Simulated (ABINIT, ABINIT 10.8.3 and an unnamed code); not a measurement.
# Do two plane-wave codes agree on CO2 (Cmce)?

Wanted: a cross-check of GW on CO2 (Cmce) between programs and kinds of potentials.

Program: ABINIT 10.8.3 and the unnamed code. Level of theory: PBEsol and many-body steps on it, plane waves. Results are calculated unless marked as measured.

## 1. The structure

Symmetry: Cmce, No. 64, orthorhombic system. Conventional cell: a = 5.272 Å, b = 4.775 Å, c = 6.587 Å, α = 90.00°, β = 90.00°, γ = 90.00°. Nearest to C lie 2 O at 1.17 Å. Nearest to O lie 1 C at 1.17 Å. Farther neighbours and most contacts between anions are not listed.

The cell and positions are those that the Materials Project relaxed with its own functionals (PBE, PBE+U or r2SCAN), kept fixed.

## 2. Empty states on the mesh, 4×4×2 mesh, 435 bands

This step: ABINIT 10.8.3; DFT, PBEsol, plane waves, norm-conserving pseudopotentials.

The sums over transitions need many empty states on a uniform mesh; this step solves for them.

File run.abi:

```
acell 3*1.0 Angstrom
rprim 
  2.635911230000 -2.387378120000 0.000000000000
  2.635911230000 2.387378120000 0.000000000000
  0.000000000000 0.000000000000 6.587174910000
ntypat 2
znucl 6 8
natom 6
typat 1 1 2 2 2 2
xred 
  0.000000000000 0.000000000000 0.000000000000
  0.500000000000 0.500000000000 0.500000000000
  0.806508570000 0.193491430000 0.891843390000
  0.193491430000 0.806508570000 0.108156610000
  0.693491430000 0.306508570000 0.391843390000
  0.306508570000 0.693491430000 0.608156610000
pp_dirpath "pseudos"
pseudos "C.upf, O.upf"
ecut 37
ngkpt 4 4 2
nshiftk 1
shiftk 0 0 0
kptopt 1
chksymbreak 0
iscf -2
irdden 1
istwfk *1
nband 435
nbdbuf 38
tolwfr 1e-09
nstep 60
prtvol 0
indata_prefix "in"
outdata_prefix "out"
tmpdata_prefix "tmp"
```

The run is started by

```console
$ OMP_NUM_THREADS=1 mpirun -n 8 abinit run.abi > log
```

Numbers of over 12 decimals in the logs are rounded to 6 here.

What it wrote:

```text
.Version 10.8.3 of ABINIT. v10.8.2 released Aug 2026.

 Symmetries : space group Cm c a (# 64); Bravais oC (1-face-center ortho.)
[... echo of the input left out ...]
== DATASET  1 ==================================================================
-   mpi_nproc: 8, omp_nthreads: 1 (-1 if OMP is not activated)

--- !DatasetInfo
iteration_state: {dtset: 1, }
dimensions: {natom: 6, nkpt: 14, mband: 435, nsppol: 1, nspinor: 1, nspden: 1, mpw: 6054, }
cutoff_energies: {ecut:  37.0, pawecutdg:  -1.0, }
[...]
5.92675    5.93742    5.94822    5.95415    5.98818    6.00017    6.00217    6.01144
   6.01758    6.02462    6.02715    6.05786    6.05819    6.07650    6.08560    6.08904
   6.11091    6.11327    6.12382
 prteigrs : prtvol=0 or 1, do not print more k-points.

== END DATASET(S) ==============================================================
================================================================================

 -outvars: echo values of variables after computation  --------
            nband         435
             nkpt          14
          spgroup          64
 [... the other variables as echoed above ...]

 Calculation completed.
```

Wall time 15 min (8 MPI ranks of Arm Neoverse N1, shared host); peak memory 1.2 GiB; 2.1 h of CPU time.

This step gave:

```
gap                                                           : 6.582 eV
k of the valence top                                          : 0.5, 0.5, 0
k of the conduction bottom                                    : 0, 0, 0
least direct gap                                              : 7.142 eV
k points computed                                             : 14
lowest point of the top converged band, above the valence top : 156.4053 eV
```

On this mesh the gap is 6.582 eV.

The density comes from a self-consistent run that is not shown.

## 3. Screening, 4×4×2 mesh, 171 bands, screening to 141.5 eV

The RPA dielectric matrix is built and inverted for each q.

This step: RPA screening on PBEsol, plane waves, norm-conserving pseudopotentials.

Changes to run.abi since step 2:

```diff
@@ -24,10 +24,11 @@
 chksymbreak 0
-iscf -2
-irdden 1
 istwfk *1
-nband 435
-nbdbuf 38
-tolwfr 1e-09
-nstep 60
-prtvol 0
+occopt 1
+irdwfk 1
+optdriver 3
+nband 171
+ecuteps 5.2
+inclvkb 2
+awtr 1
+symchi 1
 indata_prefix "in"
```

What it wrote:

```text
.Version 10.8.3 of ABINIT. v10.8.2 released Aug 2026.

 Symmetries : space group Cm c a (# 64); Bravais oC (1-face-center ortho.)
[... echo of the input left out ...]
== DATASET  1 ==================================================================
-   mpi_nproc: 8, omp_nthreads: 1 (-1 if OMP is not activated)

--- !DatasetInfo
iteration_state: {dtset: 1, }
dimensions: {natom: 6, nkpt: 14, mband: 171, nsppol: 1, nspinor: 1, nspden: 1, mpw: 6054, }
cutoff_energies: {ecut:  37.0, pawecutdg:  -1.0, }
electrons: {nelect:   3.20000000E+01, charge:   0.00000000E+00, occopt:   1.00000000E+00, tsmear:   1.00000000E-02, }

 SCREENING: Calculation of the susceptibility and dielectric matrices

 Based on a program developped by R.W. Godby, V. Olevano, G. Onida, and L. Reining.
 Incorporated in ABINIT by V. Olevano, G.-M. Rignanese, and M. Torrent.
.Using double precision arithmetic ; gwpc =  8

[... cell and pseudopotentials left out ...]
--------------------------------------------------------------------------------

 ==== K-mesh for the wavefunctions ====
 Number of points in the irreducible wedge :    14
[... list of points left out ...]
 Together with  8 symmetry operations and time-reversal symmetry
 yields    32 points in the full Brillouin Zone.

 ==== Q-mesh for the screening function ====
 Number of points in the irreducible wedge :    14
[... list of points left out ...]
 Together with  8 symmetry operations and time-reversal symmetry
 yields    32 points in the full Brillouin Zone.

 setmesh: FFT mesh size selected  =    30x   30x   50
          total number of points  =        45000

 vcoul_init : cutoff-mode = AUXILIARY_FUNCTION
 q-points for optical limit:   1
     1)      0.000010    0.000020    0.000030

- screening: taking advantage of time-reversal symmetry
- Maximum band index for partially occupied states nbvw = 16
- Remaining bands to be divided among processors   nbcw = 155
- Number of bands treated by each node ~19

 Number of electrons calculated from density =   32.0000; Expected =   32.0000
 average of density, n =  0.057197
 r_s =    1.6101
 omega_plasma =   23.0697 [eV]

 calculating chi0 at frequencies [eV] :
  1    0.000000E+00    0.000000E+00
  2    0.000000E+00    2.306969E+01

--------------------------------------------------------------------------------
  q-point number  1        q = ( 0.000000, 0.000000, 0.000000) [r.l.u.]
--------------------------------------------------------------------------------
[... chi0 elements left out ...]
 For q-point:  0.000010 0.000020 0.000030
  dielectric constant =   1.8372
  dielectric constant without local fields =   2.2329

  Average fulfillment of the sum rule on Im[epsilon] for q-point    1 :     72.44  [%]
[... wings left out ...]
  q-point number  2        q = ( 0.250000, 0.000000, 0.000000) [r.l.u.]
--------------------------------------------------------------------------------
[... chi0 elements left out ...]
  Average fulfillment of the sum rule on Im[epsilon] for q-point    2 :     78.41  [%]

 [... 12 further q-points ...]
```

The job ended after 4.5 min (8 MPI ranks; peak memory 4 GiB; 36 min of CPU time).

Numbers from this step:

- ε∞ with local fields, on this mesh, along the program's q direction: 1.837
- the same without local fields: 2.233
- plasma frequency: 23.07 eV
- plane waves in the screening matrix: 321

Local fields lower ε∞ by 18 %. On a Γ-centred mesh this coarse the value itself is usually too large, while a short band sum pulls it down.

## 4. ABINIT, norm-conserving, Godby-Needs plasmon pole

The self-energy is evaluated for the states that the input lists, and the levels follow from it, in one-shot runs by the linearised quasiparticle equation.

This step: G0W0 on PBEsol, plane waves, norm-conserving pseudopotentials.

Changes to run.abi since step 3:

```diff
@@ -27,8 +27,17 @@
 irdwfk 1
-optdriver 3
+optdriver 4
 nband 171
+gwcalctyp 0
+ecutsigx 37
+symsigma 1
+nkptgw 2
+kptgw 
+  0.5000000000 0.5000000000 0.0000000000
+  0.0000000000 0.0000000000 0.0000000000
+bdgw 
+  15 18
+  15 18
 ecuteps 5.2
-inclvkb 2
-awtr 1
-symchi 1
+irdscr 1
+ppmodel 1
 indata_prefix "in"
```

What it wrote:

```text
.Version 10.8.3 of ABINIT. v10.8.2 released Aug 2026.

 Symmetries : space group Cm c a (# 64); Bravais oC (1-face-center ortho.)
[... echo of the input left out ...]
== DATASET  1 ==================================================================
-   mpi_nproc: 8, omp_nthreads: 1 (-1 if OMP is not activated)

--- !DatasetInfo
iteration_state: {dtset: 1, }
dimensions: {natom: 6, nkpt: 14, mband: 171, nsppol: 1, nspinor: 1, nspden: 1, mpw: 6054, }
cutoff_energies: {ecut:  37.0, pawecutdg:  -1.0, }
electrons: {nelect:   3.20000000E+01, charge:   0.00000000E+00, occopt:   1.00000000E+00, tsmear:   1.00000000E-02, }

 SIGMA: Calculation of the GW corrections

 Based on a program developped by R.W. Godby, V. Olevano, G. Onida, and L. Reining.
 Incorporated in ABINIT by V. Olevano, G.-M. Rignanese, and M. Torrent.
.Using double precision arithmetic ; gwpc =  8

[... cell and pseudopotentials left out ...]
--------------------------------------------------------------------------------

 ==== K-mesh for the wavefunctions ====
 Number of points in the irreducible wedge :    14
[... list of points left out ...]
 Together with  8 symmetry operations and time-reversal symmetry
 yields    32 points in the full Brillouin Zone.

 ==== Q-mesh for screening function ====
 Number of points in the irreducible wedge :    14
[... list of points left out ...]
 Together with  8 symmetry operations and time-reversal symmetry
 yields    32 points in the full Brillouin Zone.

 vcoul_init : cutoff-mode = AUXILIARY_FUNCTION
 q-points for optical limit:   1
     1)      0.000010    0.000020    0.000030
 setmesh: FFT mesh size selected  =    40x   40x   72
          total number of points  =       115200

 Number of electrons calculated from density =   32.0000; Expected =   32.0000
 average of density, n =  0.057197
 r_s =    1.6101
 omega_plasma =   23.0697 [eV]

 === KS Band Gaps ===
  >>>> For spin  1
   Minimum direct gap =   7.1427 [eV], located at k-point      :   0.0000  0.0000  0.0000
   Fundamental gap    =   6.5818 [eV], Top of valence bands at :   0.5000  0.5000  0.0000
                                       Bottom of conduction at :   0.0000  0.0000  0.0000
 SIGMA fundamental parameters:
 PLASMON POLE MODEL  1
 number of plane-waves for SigmaX                 6011
 number of plane-waves for SigmaC and W            321
 number of plane-waves for wavefunctions          6011
 number of bands                                   171
 number of independent spin polarizations            1
 number of spinorial components                      1
 number of k-points in IBZ                          14
 number of q-points in IBZ                          14
 number of symmetry operations                       8
 number of k-points in BZ                           32
 number of q-points in BZ                           32
 number of frequencies for dSigma/dE                 9
 frequency step for dSigma/dE [eV]                0.25
 number of omega for Sigma on real axis              0
 max omega for Sigma on real axis  [eV]           0.00
 zcut for avoiding poles [eV]                     0.10

 EPSILON^-1 parameters (SCR file):
 dimension of the eps^-1 matrix on file            321
 dimension of the eps^-1 matrix used               321
 number of plane-waves for wavefunctions          6011
 number of bands                                   171
 number of q-points in IBZ                          14
 number of frequencies                               2
 number of real frequencies                          1
 number of imag frequencies                          1

 matrix elements of self-energy operator (all in [eV])

 Perturbative Calculation

--- !SelfEnergy_ee
iteration_state: {dtset: 1, }
kpoint     : [   0.500,    0.500,    0.000, ]
spin       : 1
KS_gap     :    7.767
QP_gap     :   12.888
Delta_QP_KS:    5.121
data: !SigmaeeData |
     Band     E0 <VxcDFT>   SigX SigC(E0)      Z dSigC/dE  Sig(E)    E-E0       E
       15  -3.447 -19.503 -24.934   2.918   0.827  -0.209 -21.581  -2.078  -5.525
       16  -3.115 -19.999 -25.296   2.897   0.826  -0.211 -21.982  -1.983  -5.098
       17   4.651 -15.944  -9.906  -2.349   0.851  -0.176 -12.806   3.138   7.790
       18   5.718 -16.902  -9.948  -2.818   0.843  -0.186 -13.414   3.488   9.206

--- !SelfEnergy_ee
iteration_state: {dtset: 1, }
kpoint     : [   0.000,    0.000,    0.000, ]
spin       : 1
KS_gap     :    7.143
QP_gap     :   10.911
Delta_QP_KS:    3.768
data: !SigmaeeData |
     Band     E0 <VxcDFT>   SigX SigC(E0)      Z dSigC/dE  Sig(E)    E-E0       E
       15  -3.729 -19.235 -24.726   2.918   0.827  -0.209 -21.364  -2.129  -5.858
       16  -3.676 -19.202 -24.719   2.933   0.827  -0.209 -21.339  -2.138  -5.814
       17   3.466 -10.424  -5.714  -2.865   0.884  -0.131  -8.793   1.631   5.097
       18   3.992 -15.084  -9.362  -2.243   0.856  -0.169 -12.107   2.976   6.969

== END DATASET(S) ==============================================================
================================================================================

 -outvars: echo values of variables after computation  --------
           etotal      0.0000000000E+00
            nband         171
             nkpt          14
          spgroup          64
 [... the other variables as echoed above ...]

 Calculation completed.
```

It took 29 s on 8 MPI ranks; peak memory 3.2 GiB; 3.9 min of CPU time.

This step gave:

```yaml
g0w0_gap_on_the_points_computed: 10.20 eV
starting_gap_on_the_mesh: 6.582 eV
k_of_the_valence_top: 0.5, 0.5, 0
k_of_the_conduction_bottom: 0, 0, 0
z_at_the_valence_top: 0.826
z_at_the_conduction_bottom: 0.884
least_direct_g0w0_gap_on_the_computed_points: 10.91 eV
```

The gap on the mesh goes from 6.58 eV to 10.20 eV, a correction of +3.61 eV.

## 5. Screening, 4×4×2 mesh, 171 bands, screening to 141.5 eV

This step: RPA screening on PBEsol, plane waves, norm-conserving pseudopotentials.

Changes to run.abi since step 4:

```diff
@@ -27,17 +27,14 @@
 irdwfk 1
-optdriver 4
+optdriver 3
 nband 171
-gwcalctyp 0
-ecutsigx 37
-symsigma 1
-nkptgw 2
-kptgw 
-  0.5000000000 0.5000000000 0.0000000000
-  0.0000000000 0.0000000000 0.0000000000
-bdgw 
-  15 18
-  15 18
 ecuteps 5.2
-irdscr 1
-ppmodel 1
+inclvkb 2
+awtr 1
+symchi 1
+gwcalctyp 2
+nfreqre 16
+freqremax 40 eV
+nfreqim 8
+spmeth 1
+nomegasf 120
 indata_prefix "in"
```

What it wrote:

```text
.Version 10.8.3 of ABINIT. v10.8.2 released Aug 2026.

 Symmetries : space group Cm c a (# 64); Bravais oC (1-face-center ortho.)
[... echo of the input left out ...]
== DATASET  1 ==================================================================
-   mpi_nproc: 8, omp_nthreads: 1 (-1 if OMP is not activated)

--- !DatasetInfo
iteration_state: {dtset: 1, }
dimensions: {natom: 6, nkpt: 14, mband: 171, nsppol: 1, nspinor: 1, nspden: 1, mpw: 6054, }
cutoff_energies: {ecut:  37.0, pawecutdg:  -1.0, }
electrons: {nelect:   3.20000000E+01, charge:   0.00000000E+00, occopt:   1.00000000E+00, tsmear:   1.00000000E-02, }

 SCREENING: Calculation of the susceptibility and dielectric matrices

 Based on a program developped by R.W. Godby, V. Olevano, G. Onida, and L. Reining.
 Incorporated in ABINIT by V. Olevano, G.-M. Rignanese, and M. Torrent.
.Using double precision arithmetic ; gwpc =  8

[... cell and pseudopotentials left out ...]
--------------------------------------------------------------------------------

 ==== K-mesh for the wavefunctions ====
 Number of points in the irreducible wedge :    14
[... list of points left out ...]
 Together with  8 symmetry operations and time-reversal symmetry
 yields    32 points in the full Brillouin Zone.

 ==== Q-mesh for the screening function ====
 Number of points in the irreducible wedge :    14
[... list of points left out ...]
 Together with  8 symmetry operations and time-reversal symmetry
 yields    32 points in the full Brillouin Zone.

 setmesh: FFT mesh size selected  =    30x   30x   50
          total number of points  =        45000

 vcoul_init : cutoff-mode = AUXILIARY_FUNCTION
 q-points for optical limit:   1
     1)      0.000010    0.000020    0.000030

- screening: taking advantage of time-reversal symmetry
- Maximum band index for partially occupied states nbvw = 16
- Remaining bands to be divided among processors   nbcw = 155
- Number of bands treated by each node ~19

 Number of electrons calculated from density =   32.0000; Expected =   32.0000
 average of density, n =  0.057197
 r_s =    1.6101
 omega_plasma =   23.0697 [eV]

 calculating chi0 at frequencies [eV] :
  1    0.000000E+00    0.000000E+00
  2    2.666667E+00    0.000000E+00
  3    5.333333E+00    0.000000E+00
[...]
23    0.000000E+00    5.875448E+01
 24    0.000000E+00    8.272694E+01

--------------------------------------------------------------------------------
  q-point number  1        q = ( 0.000000, 0.000000, 0.000000) [r.l.u.]
--------------------------------------------------------------------------------
[... chi0 elements left out ...]
  [... further frequencies ...]

 No. of calculated frequencies >  15, stop printing
 For q-point:  0.000010 0.000020 0.000030
  dielectric constant =   1.8381
  dielectric constant without local fields =   2.2352

  Average fulfillment of the sum rule on Im[epsilon] for q-point    1 :     72.44  [%]
[... wings left out ...]
  q-point number  2        q = ( 0.250000, 0.000000, 0.000000) [r.l.u.]
--------------------------------------------------------------------------------
[... chi0 elements left out ...]
  [... further frequencies ...]

 No. of calculated frequencies >  15, stop printing
  Average fulfillment of the sum rule on Im[epsilon] for q-point    2 :     78.41  [%]

 [... 12 further q-points ...]
```

Run time: 7.6 min. Hardware: 8 MPI ranks; peak memory 4.8 GiB.

This step gave:

```
ε∞ with local fields, on this mesh, along the program's q direction : 1.838
the same without local fields                                       : 2.235
plasma frequency                                                    : 23.07 eV
plane waves in the screening matrix                                 : 321
```

(Continued in part 2 of 2.)

[Paths, hosts, dates, memory and timing lines, banners, echoed tables and standing remarks are left out of the program output.]

[Logs are printed without paths, hosts, clocks, repeated set-up lines and the standing remarks that a program may print on its own settings, such as how far it seeks lower states.]

[Runs of the session that timed out or met a known fault of the program may be left out.]

[Hosts, paths, dates, database ids (printed as entryN), source tags and the programs' standing remarks are cut or masked in the printed files.]

[G0W0 gaps are taken among the corrected bands and points alone; a level outside them can change the order at an edge.]

[Where the unnamed code stands beside ABINIT at settings called matched, ABINIT's density can come from a denser mesh and the files from another edition; pairs whose starting gaps differed by over 0.03 eV were left out, so agreement reads better than it is.]
